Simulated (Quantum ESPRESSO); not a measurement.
# Angle-resolved view of monolayer P, part 2 of 5

How far below the vacuum do the levels of monolayer P lie, and where along the normal do they sit?

Quantum ESPRESSO 7.5; DFT, PBEsol, plane waves, ultrasoft GBRV pseudopotentials, scalar-relativistic.

So far: Set-up; Relaxing the atoms.

## (3) Self-consistent run

The self-consistent run comes first.

scf.in

```
&control
  calculation = 'scf'
  prefix = 'pes'
  outdir = './tmp'
  pseudo_dir = './pp'
  tprnfor = .true.
/
&system
  ibrav = 0
  nat = 4
  ntyp = 1
  ecutwfc = 40.0
  ecutrho = 200.0
  occupations = 'smearing'
  nbnd = 18
  smearing = 'fd'
  degauss = 0.00147
/
&electrons
  conv_thr = 2.4e-08
  mixing_beta = 0.3
  electron_maxstep = 120
  mixing_mode = 'local-TF'
/
ATOMIC_SPECIES
P 30.9738 p_pbesol_v1.5.uspp.F.UPF
CELL_PARAMETERS angstrom
 4.379300180 0.000000000 0.000000000
 0.000000000 3.316400230 0.000000000
 0.000000000 0.000000000 17.130766900
ATOMIC_POSITIONS crystal
P 0.418834220 0.000000000 0.561716790
P 0.081165780 0.500000000 0.561716790
P 0.918834220 0.500000000 0.438283210
P 0.581165780 0.000000000 0.438283210
K_POINTS automatic
6 8 1 0 0 0
```

Run with:

```
$ OMP_NUM_THREADS=1 mpirun -n 4 pw.x -nk 4 -in scf.in > scf.out
```

The program printed:

```text
[banner, memory and clock lines left out]
Program PWSCF v.7.5 starts

          URL

     Message from routine setup:
     using ibrav=0 with symmetry is DISCOURAGED, use correct ibrav instead

     G-vector sticks info

     bravais-lattice index     =            0
     lattice parameter (alat)  =       8.2757  a.u.
     unit-cell volume          =    1678.9782 (a.u.)^3
     number of atoms/cell      =            4
     number of atomic types    =            1
     number of electrons       =        20.00
     number of Kohn-Sham states=           18
     kinetic-energy cutoff     =      40.0000  Ry
     charge density cutoff     =     200.0000  Ry
     scf convergence threshold =      2.4E-08
     mixing beta               =       0.3000
     number of iterations used =            8  local-TF  mixing
     Exchange-correlation= SLA  PW   PSX  PSC
                           (   1   4  10   8   0   0   0)

     celldm(1)=   8.275678  celldm(2)=   0.000000  celldm(3)=   0.000000
     celldm(4)=   0.000000  celldm(5)=   0.000000  celldm(6)=   0.000000

     crystal axes: (cart. coord. in units of alat)
               a(1) = (   1.000000   0.000000   0.000000 )
               a(2) = (   0.000000   0.757290   0.000000 )
               a(3) = (   0.000000   0.000000   3.911759 )

     reciprocal axes: (cart. coord. in units 2 pi/alat)
               b(1) = (  1.000000  0.000000  0.000000 )
               b(2) = (  0.000000  1.320498  0.000000 )
               b(3) = (  0.000000  0.000000  0.255639 )

     PseudoPot. # 1 for P  read from file:
     ./pp/p_pbesol_v1.5.uspp.F.UPF
     Pseudo is Ultrasoft + core correction, Zval =  5.0
     Generated by new atomic code, or converted to UPF format
     Using radial grid of  903 points,  6 beta functions with:
                l(1) =   0
                l(2) =   0
                l(3) =   1
                l(4) =   1
                l(5) =   2
                l(6) =   2
     Q(r) pseudized with  8 coefficients,  rinner =    1.300   1.300   1.300
                                                       1.300   1.300

     atomic species   valence    mass     pseudopotential
     P                 5.00    30.97380     P ( 1.00)

      8 Sym. Ops., with inversion, found ( 4 have fractional translation)

   Cartesian axes

     site n.     atom                  positions (alat units)
         1        P      tau(   1) = (   0.4188342   0.0000000   2.1973007  )
         2        P      tau(   2) = (   0.0811658   0.3786450   2.1973007  )
         3        P      tau(   3) = (   0.9188342   0.3786450   1.7144583  )
         4        P      tau(   4) = (   0.5811658   0.0000000   1.7144583  )

     number of k points=    20  Fermi-Dirac smearing, width (Ry)=  0.0015
                       cart. coord. in units 2pi/alat
        k(    1) = (   0.0000000   0.0000000   0.0000000), wk =   0.0416667
        k(    2) = (   0.0000000   0.1650623   0.0000000), wk =   0.0833333
        k(    3) = (   0.0000000   0.3301245   0.0000000), wk =   0.0833333
        k(    4) = (   0.0000000   0.4951868   0.0000000), wk =   0.0833333
        k(    5) = (   0.0000000  -0.6602490   0.0000000), wk =   0.0416667
        k(    6) = (   0.1666667   0.0000000   0.0000000), wk =   0.0833333
        k(    7) = (   0.1666667   0.1650623   0.0000000), wk =   0.1666667
        k(    8) = (   0.1666667   0.3301245   0.0000000), wk =   0.1666667
        k(    9) = (   0.1666667   0.4951868   0.0000000), wk =   0.1666667
        k(   10) = (   0.1666667  -0.6602490   0.0000000), wk =   0.0833333
        k(   11) = (   0.3333333   0.0000000   0.0000000), wk =   0.0833333
        k(   12) = (   0.3333333   0.1650623   0.0000000), wk =   0.1666667
        k(   13) = (   0.3333333   0.3301245   0.0000000), wk =   0.1666667
        k(   14) = (   0.3333333   0.4951868   0.0000000), wk =   0.1666667
        k(   15) = (   0.3333333  -0.6602490   0.0000000), wk =   0.0833333
        k(   16) = (  -0.5000000   0.0000000   0.0000000), wk =   0.0416667
        k(   17) = (  -0.5000000   0.1650623   0.0000000), wk =   0.0833333
        k(   18) = (  -0.5000000   0.3301245   0.0000000), wk =   0.0833333
        k(   19) = (  -0.5000000   0.4951868   0.0000000), wk =   0.0833333
        k(   20) = (  -0.5000000  -0.6602490   0.0000000), wk =   0.0416667

     Dense  grid:    80165 G-vectors     FFT dimensions: (  40,  30, 150)

     Smooth grid:    57403 G-vectors     FFT dimensions: (  36,  30, 135)

     Initial potential from superposition of free atoms

     starting charge      19.9994, renormalised to      20.0000

     negative rho (up, down):  1.044E-04 0.000E+00
     Starting wfcs are   16 randomized atomic wfcs +    2 random wfcs

     per-process dynamical memory:    59.9 Mb

     Self-consistent Calculation

     iteration #  1     ecut=    40.00 Ry     beta= 0.30
     Davidson diagonalization with overlap
     ethr =  1.00E-02,  avg # of iterations =  5.2

     Threshold (ethr) on eigenvalues was too large:
     Diagonalizing with lowered threshold

     Davidson diagonalization with overlap
     ethr =  3.01E-04,  avg # of iterations =  3.5

     negative rho (up, down):  3.648E-06 0.000E+00

     total energy              =     -61.90771761 Ry
     estimated scf accuracy    <       0.06175506 Ry

     iteration #  2     ecut=    40.00 Ry     beta= 0.30
     Davidson diagonalization with overlap
     ethr =  3.09E-04,  avg # of iterations =  1.1

     total energy              =     -61.89601077 Ry
     estimated scf accuracy    <       0.03895076 Ry

     iteration #  3     ecut=    40.00 Ry     beta= 0.30
     Davidson diagonalization with overlap
     ethr =  1.95E-04,  avg # of iterations =  3.1

     total energy              =     -61.89780646 Ry
     estimated scf accuracy    <       0.00205763 Ry

     iteration #  4     ecut=    40.00 Ry     beta= 0.30
     Davidson diagonalization with overlap
     ethr =  1.03E-05,  avg # of iterations =  5.7

     total energy              =     -61.89753758 Ry
     estimated scf accuracy    <       0.00131067 Ry

     iteration #  5     ecut=    40.00 Ry     beta= 0.30
     Davidson diagonalization with overlap
     ethr =  6.55E-06,  avg # of iterations =  4.8

     total energy              =     -61.89759065 Ry
     estimated scf accuracy    <       0.00038794 Ry

     iteration #  6     ecut=    40.00 Ry     beta= 0.30
     Davidson diagonalization with overlap
     ethr =  1.94E-06,  avg # of iterations =  5.2

     negative rho (up, down):  6.525E-05 0.000E+00

     total energy              =     -61.89759269 Ry
     estimated scf accuracy    <       0.00026915 Ry

     iteration #  7     ecut=    40.00 Ry     beta= 0.30
     Davidson diagonalization with overlap
     ethr =  1.35E-06,  avg # of iterations =  5.0

     negative rho (up, down):  4.379E-04 0.000E+00

     total energy              =     -61.89766001 Ry
     estimated scf accuracy    <       0.00007587 Ry

     iteration #  8     ecut=    40.00 Ry     beta= 0.30
     Davidson diagonalization with overlap
     ethr =  3.79E-07,  avg # of iterations =  4.8

     negative rho (up, down):  8.918E-04 0.000E+00

     total energy              =     -61.89775892 Ry
     estimated scf accuracy    <       0.00002281 Ry

     iteration #  9     ecut=    40.00 Ry     beta= 0.30
     Davidson diagonalization with overlap
     ethr =  1.14E-07,  avg # of iterations =  5.7

     negative rho (up, down):  3.410E-04 0.000E+00

     total energy              =     -61.89776573 Ry
     estimated scf accuracy    <       0.00000224 Ry

     iteration # 10     ecut=    40.00 Ry     beta= 0.30
     Davidson diagonalization with overlap
     ethr =  1.12E-08,  avg # of iterations =  6.0

     negative rho (up, down):  2.622E-04 0.000E+00

     total energy              =     -61.89776764 Ry
     estimated scf accuracy    <       0.00000027 Ry

     iteration # 11     ecut=    40.00 Ry     beta= 0.30
     Davidson diagonalization with overlap
     ethr =  1.35E-09,  avg # of iterations =  3.1

     negative rho (up, down):  2.856E-04 0.000E+00

     End of self-consistent calculation

          k = 0.0000 0.0000 0.0000 (  7213 PWs)   bands (ev):

   -16.5207 -13.7922 -10.2825  -7.1049  -6.0522  -5.6770  -4.9113  -3.1567
    -3.1286  -1.2406  -0.5306   0.0721   1.2876   2.1356   3.1020   3.1830
     4.1622   4.7635

          k = 0.0000 0.1651 0.0000 (  7191 PWs)   bands (ev):

   -16.3357 -13.5999 -10.4271  -6.9597  -5.9853  -5.8854  -5.7320  -3.8768
    -3.0657  -1.2973  -0.3517   1.1980   1.4449   2.4891   3.3130   3.3600
     4.0074   4.3863

          k = 0.0000 0.3301 0.0000 (  7205 PWs)   bands (ev):

   -15.7863 -13.0256 -11.0853  -7.3741  -6.5782  -6.5599  -5.4034  -4.1522
    -2.9624  -1.7492  -0.0847   0.1735   1.8519   2.3752   3.2544   3.9287
     4.0491   4.3850

          k = 0.0000 0.4952 0.0000 (  7158 PWs)   bands (ev):

   -14.8918 -12.3267 -12.0781  -9.1636  -6.5279  -6.0874  -4.6882  -3.9008
    -3.2872  -2.5852  -0.2756   0.3993   0.7307   1.2256   1.8948   3.5120
     4.8994   5.0726

          k = 0.0000-0.6602 0.0000 (  7132 PWs)   bands (ev):

   -13.6989 -13.6989 -10.7763 -10.7763  -6.0787  -6.0787  -4.0156  -4.0156
    -3.3354  -3.3354   0.0151   0.0151   0.5887   0.5887   2.2420   2.2420
     5.4858   5.4858

          k = 0.1667 0.0000 0.0000 (  7213 PWs)   bands (ev):

   -16.3642 -13.9527 -10.4788  -7.7178  -5.6265  -5.3565  -4.7875  -3.2110
    -2.3574  -2.1205   0.1907   0.2404   0.9833   1.9122   3.3185   3.5817
     4.0590   4.1608

          k = 0.1667 0.1651 0.0000 (  7194 PWs)   bands (ev):

   -16.1804 -13.7677 -10.5353  -7.6384  -6.1018  -5.7039  -4.7589  -4.1958
    -2.4094  -2.0788   0.2977   1.0896   1.5645   2.4206   3.0383   3.5229
     3.6769   4.3511

          k = 0.1667 0.3301 0.0000 (  7170 PWs)   bands (ev):

   -15.6352 -13.2302 -10.9588  -7.8686  -7.0588  -6.3347  -4.6039  -4.4570
    -2.9143  -2.1468   0.5028   0.5352   1.3718   2.6773   3.6392   4.0185
     4.2080   4.3998

          k = 0.1667 0.4952 0.0000 (  7172 PWs)   bands (ev):

[...]
4.5038   5.0957

          k = 0.1667-0.6602 0.0000 (  7156 PWs)   bands (ev):

[...]
5.0060   5.0060

          k = 0.3333 0.0000 0.0000 (  7152 PWs)   bands (ev):

[...]
3.9603   4.4799

          k = 0.3333 0.1651 0.0000 (  7166 PWs)   bands (ev):

[...]
4.1677   4.4526

          k = 0.3333 0.3301 0.0000 (  7154 PWs)   bands (ev):

[...]
4.7689   4.8099

          k = 0.3333 0.4952 0.0000 (  7163 PWs)   bands (ev):

[...]
5.4106   5.5014

          k = 0.3333-0.6602 0.0000 (  7166 PWs)   bands (ev):

[...]
4.8113   4.8113

          k =-0.5000 0.0000 0.0000 (  7176 PWs)   bands (ev):

[...]
4.9363   4.9365

          k =-0.5000 0.1651 0.0000 (  7176 PWs)   bands (ev):

   -15.0545 -15.0545  -9.8156  -9.8156  -5.2956  -5.2956  -4.3029  -4.3029
    -2.1219  -2.1219   1.2905   1.2905   2.0458   2.0458   2.8251   2.8251
     5.1509   5.1509

          k =-0.5000 0.3301 0.0000 (  7154 PWs)   bands (ev):

   -14.5422 -14.5422  -9.7767  -9.7767  -6.8829  -6.8829  -4.2332  -4.2332
    -2.7672  -2.7672   1.5985   1.5985   2.3875   2.3875   4.2300   4.2300
     5.0294   5.0295

          k =-0.5000 0.4952 0.0000 (  7192 PWs)   bands (ev):

   -13.7782 -13.7782 -10.4592 -10.4592  -7.1461  -7.1461  -5.0739  -5.0739
    -2.8246  -2.8246   1.5285   1.5285   2.5258   2.5258   4.3554   4.3554
     5.5959   5.5960

          k =-0.5000-0.6602 0.0000 (  7188 PWs)   bands (ev):

   -13.2373 -13.2373 -11.1326 -11.1326  -6.3370  -6.3370  -6.2532  -6.2532
    -2.6117  -2.6117   1.1146   1.1146   3.1145   3.1145   4.4699   4.4699
     4.7928   4.7928

     the Fermi energy is    -0.8845 ev

!    total energy              =     -61.89776776 Ry
     estimated scf accuracy    <       0.00000001 Ry
     smearing contrib. (-TS)   =      -0.00000000 Ry
     internal energy E=F+TS    =     -61.89776776 Ry

     The total energy is F=E-TS. E is the sum of the following terms:
     one-electron contribution =    -288.69879281 Ry
     hartree contribution      =     148.04286919 Ry
     xc contribution           =     -23.42523129 Ry
     ewald contribution        =     102.18338715 Ry

     convergence has been achieved in  11 iterations

     negative rho (up, down):  2.856E-04 0.000E+00

     Forces acting on atoms (cartesian axes, Ry/au):

     atom    1 type  1   force =     0.00032406    0.00000000    0.00137758
     atom    2 type  1   force =    -0.00032406    0.00000000    0.00137758
     atom    3 type  1   force =     0.00032406    0.00000000   -0.00137758
     atom    4 type  1   force =    -0.00032406   -0.00000000   -0.00137758

     Total force =     0.002830     Total SCF correction =     0.000061

     XML data file, charge density, pseudopotentials, collected wavefunctions

                                        0.00s GPU  (     327 calls)
```

The job ended after 19 s (4 MPI ranks of Intel Xeon Platinum 8375C at 2.90GHz (Ice Lake), shared host; 76 s of CPU time).

Numbers from this step:

* free energy: -842.1620 eV
* Fermi energy: -0.8845 eV
* gap on the k-mesh: 0.7100 eV

## (4) Planar potential and vacuum level

pp.x writes the bare plus Hartree potential and average.x takes its planar mean, whose flat part in the vacuum is the vacuum level.

pp.in

```
&inputpp
  prefix = 'pes'
  outdir = './tmp'
  filplot = 'v.dat'
  plot_num = 11
/
```

average.in

```
1
v.dat
1.0
400
3
3.779
```

Run with:

```
$ OMP_NUM_THREADS=1 pp.x -in pp.in > pp.out
$ OMP_NUM_THREADS=1 average.x < average.in > average.out
```

The program printed:

```text
[banner, memory and clock lines left out]
Program POST-PROC v.7.5 starts

          URL

     ./tmp/pes.save/

     IMPORTANT: XC functional enforced from input :
     Exchange-correlation= PBESOL
                           (   1   4  10   8   0   0   0)
     Any further DFT definition will be discarded
     Please, verify this is what you really want

     G-vector sticks info

     negative rho (up, down):  2.856E-04 0.000E+00

     Calling punch_plot, plot_num =  11
     Writing data to file  v.dat
     Message from routine chdens:
     namelist plot not found or invalid, exiting
```

Wall time 2.7 s (1 MPI rank).

Numbers from this step:

* ionisation potential, upper face: 4.903 eV
* upper vacuum level less the lowest empty level (Kohn–Sham affinity): 4.193 eV
* ionisation potential, lower face: 4.903 eV

From the valence-band maximum. Table of planar mean, electrostatic potential by z:

```tsv
z (Å)	planar mean, electrostatic potential (eV)
0.0	4.90
0.5	4.90
1.0	4.90
1.5	4.90
2.0	4.90
2.5	4.90
3.0	4.90
3.5	4.90
4.0	4.90
4.5	4.90
5.0	4.87
5.5	4.76
6.0	4.25
6.5	1.93
7.0	-7.21
7.5	-17.7
8.0	-8.53
8.5	-0.509
9.0	-5.10
9.5	-17.1
10.0	-11.1
10.5	0.547
11.0	3.93
11.5	4.69
12.0	4.86
12.5	4.89
13.0	4.90
13.5	4.90
14.0	4.90
14.5	4.90
15.0	4.90
15.5	4.90
16.0	4.90
16.5	4.90
17.0	4.90
```

(Continued in part 3 of 5.)

[Logs are printed without paths, hosts, clocks, repeated set-up lines and the standing remarks that a program may print on its own settings, such as how far it seeks lower states.]

[Hosts, paths, dates, database ids (printed as entryN), source tags and the programs' standing remarks are cut or masked in the printed files.]

[Maps of the electrostatic potential energy from the unnamed code leave out the sawtooth potential of an applied field or a dipole correction, so their vacuum need not be flat; work functions include it.]
